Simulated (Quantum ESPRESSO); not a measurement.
Computed results, one entry a study.

```json
{"subject": "Monolayer T-SnSe2, strain -1 %: surface electronic structure", "lattice_ang": [[3.7729, 0.0, 0.0], [-1.8864, 3.2674, 0.0], [0.0, 0.0, 18.0557]], "atoms": [["Se", 0.3333, 0.6667, 0.5881], ["Sn", 0.0, 0.0, 0.5], ["Se", 0.6667, 0.3333, 0.4119]], "method": "DFT, PBEsol, plane waves, ultrasoft GBRV pseudopotentials, scalar-relativistic", "program": "Quantum ESPRESSO 7.5", "settings_of_one_run": "cutoff 544.2 eV, 12×12×1 k-mesh, fd occupations, smearing width 0.02 eV, gbrv-pbesol-1.5, 21 bands, spectral half width 0.15 eV, supercell matrix ([1, 0, 0], [0, 1, 0], [0, 0, 1]), weights of the smooth orbitals' plane-wave coefficients, renormalised", "notes": "Spin–orbit coupling is left out, which matters for the heavy atoms here. The affinity uses the Kohn–Sham gap, which is too small, so the true affinity is lower and the true ionisation potential usually higher.", "results": {"ionisation_potential": "5.92 eV", "electron_affinity_kohn_sham": "5.20 eV"}}
```

Wall times in the study that this comes from, which may hold more runs than are used here (SnSe2, 3 atoms, cutoff 544.2 eV), on shared hosts:

| program | run | level | k-mesh | hardware | wall time |
| --- | --- | --- | --- | --- | --- |
| Quantum ESPRESSO's pw.x | SCF | PBEsol | 12×12×6 | 4 MPI ranks of Arm Neoverse V1 | 25 s |
| Quantum ESPRESSO's projwfc.x | projections | PBEsol | 12×12×6 | 4 MPI ranks of Arm Neoverse V1 | 1.4 s |
| Quantum ESPRESSO's pw.x | relaxation of atoms | PBEsol+D3(BJ) | 6×6×1 | 4 MPI ranks of Arm Neoverse V1 | 55 s |
| Quantum ESPRESSO's pw.x | SCF | PBEsol | 12×12×1 | 4 MPI ranks of Arm Neoverse V1 | 24 s |
| Quantum ESPRESSO's pp.x and average.x | post-processing | PBEsol | 12×12×1 | 1 thread of Arm Neoverse V1 | 2.1 s |
| Quantum ESPRESSO's pw.x | bands at fixed density | PBEsol | – | 4 MPI ranks of Arm Neoverse V1 | 48 s |

Each time is that of one step. Some steps read the files of earlier runs, which need not all be listed here.

[Logs are printed without paths, hosts, clocks, repeated set-up lines and the standing remarks that a program may print on its own settings, such as how far it seeks lower states.]

[Hosts, paths, dates, database ids (printed as entryN), source tags and the programs' standing remarks are cut or masked in the printed files.]

[Maps of the electrostatic potential energy from the unnamed code leave out the sawtooth potential of an applied field or a dipole correction, so their vacuum need not be flat; work functions include it.]
